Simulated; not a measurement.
# Mg2Ge (Fm-3m): a band-gap study from PBE to G0W0 at the band limit, part 2 of 2

Aim: a best estimate of the quasiparticle gap of Mg2Ge (Fm-3m), with each correction and its cost laid out.

Density functionals, hybrids, G0W0, plane waves, PAW. Known limits of the many-body steps: not at the basis limit; mesh may overstate the screening; no spin-orbit coupling; coarse k mesh.

So far. Step 12 (G0W0, 4×4×4 mesh, 416 empty bands, screening to 200 eV …): Against the run with 4×4×4 mesh, 193 empty bands, screening to 120 eV, PAW set soft_1 files, the gap moves by +0.06 eV. Step 13 (G0W0@HSE06, 4×4×4 mesh, 193 empty bands, screening to …): Against the run with 4×4×4 mesh, 193 empty bands, screening to 120 eV, PAW set soft_1 files on PBE, the gap moves by +0.18 eV, while the start moved by +0.42 eV.

The database entry behind the starting cell differs from later determinations by our own check (0.1 to 0.3 % short, probably kX units), so it need not match the best structure at ambient conditions.

In doubt: masses and optical values from hybrid runs of this build are listed as unsure (steps 13, 16), which bears on the screening that GW takes from such a start.

## (14) G0W0@PBE, 4×4×4 mesh, 193 empty bands, screening to 120 eV, plasmon pole, PAW set soft_1 files

A plasmon pole stands in for the full frequency dependence of the screening; this run shows what that costs in accuracy.

This step: G0W0 on PBE, plane waves, PAW; PAW set soft_1.

input.yaml reads:

```yaml
crystal:
  lattice:
    - [0.0, 3.189, 3.189]
    - [3.189, 0.0, 3.189]
    - [3.189, 3.189, 0.0]
  atoms:
    - { symbol: Mg, position: [0.25, 0.25, 0.25] }
    - { symbol: Mg, position: [0.75, 0.75, 0.75] }
    - { symbol: Ge, position: [0.0, 0.0, 0.0] }
kpoints:
  mp_grid: { grid: [4, 4, 4] }
hamiltonian:
  xc: pbe
  pseudopotentials: { kind: paw, paw: { folder: soft_1 } }
scf:
  occupations: { method: fixed }
gw:
  n_empty_bands: 193
  ecut_chi: 120
  qp_bands: [v2, c2]
  qp_kpoints: band_edges
  screening: { model: godby_needs }
```

Command:

```
> dft run input.yaml --threads 24 --pin off --max-ram 82944MiB --backend cuda --events-out ev --progress --plain --runs-dir out --devices 1 --max-vram 78GiB
```

Wall time 3.2 s (1 × NVIDIA GB200 (shared by 2 runs) with 24 threads of Arm Neoverse V2, shared host); peak memory 1.2 GiB.

This step gave:

```yaml
bands_summed: 210
plasmon_pole_fit_frequency: 26.88 eV
rpa_eps_infinity_on_this_mesh_eigenvalues: 37.80, 37.80, 37.80
plane_waves_in_the_screening_matrix: 181
g0w0_gap_on_the_mesh: 0.4302 eV
k_of_the_valence_top: 0, 0, 0
k_of_the_conduction_bottom: 0, -0.5, -0.5
starting_gap_on_the_mesh: 0.1062 eV
least_direct_g0w0_gap_on_the_computed_points: 1.698 eV
```

Against the run with 4×4×4 mesh, 193 empty bands, screening to 120 eV, PAW set soft_1 files, the gap moves by −0.03 eV.

## (15) G0W0@PBE, 4×4×4 mesh, 193 empty bands, screening to 120 eV, hard PAW files

Other atomic data (hard PAW) test the pseudisation: the cutoff goes from 420 to 820 eV, with the same valence electrons.

This step: G0W0 on PBE, plane waves, PAW.

input.yaml, the sections that differ from step 14:

```yaml
hamiltonian:
  xc: pbe
  pseudopotentials: { kind: paw, source: dft }
gw:
  n_empty_bands: 193
  ecut_chi: 120
  qp_bands: [v2, c2]
  qp_kpoints: band_edges
  screening: { model: contour_deformation }
# crystal, kpoints, scf: as in step 14
```

The job ended after 3.1 s (1 × NVIDIA GB200 (shared by 2 runs) with 24 threads; peak memory 1.2 GiB; 8 s of CPU time).

This step gave:

```yaml
bands_summed: 210
rpa_eps_infinity_on_this_mesh_eigenvalues: 37.86, 37.86, 37.86
plane_waves_in_the_screening_matrix: 181
g0w0_gap_on_the_mesh: 0.4593 eV
k_of_the_valence_top: 0, 0, 0
k_of_the_conduction_bottom: 0, -0.5, -0.5
starting_gap_on_the_mesh: 0.1055 eV
least_direct_g0w0_gap_on_the_computed_points: 1.669 eV
```

Against the run with 4×4×4 mesh, 193 empty bands, screening to 120 eV, PAW set soft_1 files, the gap moves by +0.003 eV.

## (16) G0W0@PBE0, 4×4×4 mesh, 193 empty bands, screening to 120 eV, PAW set soft_1 files

This step: G0W0 on PBE0, plane waves, PAW; PAW set soft_1.

input.yaml, as its differences from that of step 15:

```diff
@@ -12,4 +12,4 @@
 hamiltonian:
-  xc: pbe
-  pseudopotentials: { kind: paw, source: dft }
+  xc: pbe0
+  pseudopotentials: { kind: paw, paw: { folder: soft_1 } }
 scf:
```

Run time: 7.4 s. Hardware: 1 × NVIDIA GB200 (shared by 2 runs) with 24 threads; peak memory 1.2 GiB; 23 s of CPU time.

This step gave:

```
bands summed                                 : 210
RPA ε∞ on this mesh (eigenvalues)            : 15.71, 15.71, 15.71
plane waves in the screening matrix          : 181
G0W0 gap on the mesh                         : 0.7832 eV
k of the valence top                         : 0, 0, 0
k of the conduction bottom                   : 0, -0.5, -0.5
starting gap on the mesh                     : 1.148 eV
least direct G0W0 gap on the computed points : 2.131 eV
```

Against the run with 4×4×4 mesh, 193 empty bands, screening to 120 eV, PAW set soft_1 files on HSE06, the gap moves by +0.15 eV, while the start moved by +0.63 eV.

## (17) The ladder

Times are wall times on 1 × NVIDIA GB200 (shared by 2 runs) with 24 threads of Arm Neoverse V2, shared host, good to a factor of about two. G0W0 rows are gaps on the mesh, lowered by the amount that the mesh misses the start's edges, a rough step that assumes the same correction there.

```csv
level,gap (eV),least direct gap (eV),time
PBE,0.14,1.06,1.3 s
LDA,0.13,0.91,1.4 s
PBEsol,0.08,0.99,1.4 s
PBE+SOC,0.08,0.99,2.3 s
HSE06,0.52,1.76,3.7 s
PBE0,1.15,2.38,3.5 s
DDH-PBE0,0.35,1.36,7.2 s
G0W0@PBE (68 empty bands),0.29,-,2.4 s
G0W0@PBE (193 empty bands),0.46,-,2.6 s
G0W0@PBE (416 empty bands),0.52,-,3.9 s
G0W0@HSE06 (193 empty bands),0.64,-,6.9 s
"G0W0@PBE (193 empty bands, plasmon pole)",0.43,-,3.2 s
"G0W0@PBE (193 empty bands, hard PAW)",0.46,-,3.1 s
G0W0@PBE0 (193 empty bands),0.78,-,7.4 s
```

## (18) Adding up the best estimate

```csv
term,eV,running total (eV)
"G0W0 on the mesh, top rung",0.519,0.519
"to the limit, by a line in one over the bands through the two top rungs",+0.059,0.577
"spin-orbit change, from PBE",−0.063,0.514
```

Changes that are not added in, each against a run with equal bands and cutoff:

```csv
change,eV
start HSE06,+0.18
plasmon pole in place of full frequency,−0.03
hard PAW files,+0.003
start PBE0,+0.33
```

## (19) Outcome

| Quantity | Value |
| --- | --- |
| PBE gap | 0.14 eV, indirect |
| HSE06 | 0.52 eV |
| PBE0 | 1.15 eV |
| DDH-PBE0 | 0.35 eV |
| G0W0, top rung on the mesh | 0.52 eV |
| best estimate, G0W0@PBE with spin-orbit change | 0.51 eV |
| GW settings of the top rung | 4×4×4 mesh, 416 empty bands, screening to 200 eV, PAW set soft_1 files |
| known limits | one-shot GW, static lattice; one k mesh, untested; mesh may overstate the screening; coarse k mesh |

What this shows: The best estimate for G0W0@PBE is 0.51 eV, indirect by PBE+SOC, against 0.08 eV at the start (both with spin-orbit coupling). The pair of rungs below gives a limit −0.01 eV away. Of the changes left open the largest, +0.33 eV, comes from starting at PBE0. Among the functionals HSE06 comes nearest: −0.06 eV from the estimate without its spin-orbit term (0.58 eV). That ranking leans on the start chosen for G0W0. The RPA ε∞ on the GW mesh averages 37.8 against 16.4 from perturbation theory, which takes a denser mesh of its own: the GW mesh overstates the screening, which tends to leave the correction low. All runs took 60 s, 50 % of it in G0W0. The 4×4×4 mesh is coarse for this cell (its supercell is 18 Å along the shortest edge). The RPA ε∞ on it, from the PBE start, is 37.81; such meshes misread the long-range screening, most where the gap is narrow. The RPA ε∞ on this mesh reaches over 25; with a narrow direct gap a coarse mesh can overstate it, and the correction is then too small.

[Paths, hosts, dates, memory and timing lines, banners, echoed tables and standing remarks are left out of the program output.]

[Logs are printed without paths, hosts, clocks, repeated set-up lines and the standing remarks that a program may print on its own settings, such as how far it seeks lower states.]

[Runs of the session that timed out or met a known fault of the program may be left out.]

[Cells called generated may have been cut or substituted from an entry of the Crystallography Open Database or the Materials Project.]

[Hosts, paths, dates, database ids (printed as entryN), source tags and the programs' standing remarks are cut or masked in the printed files.]
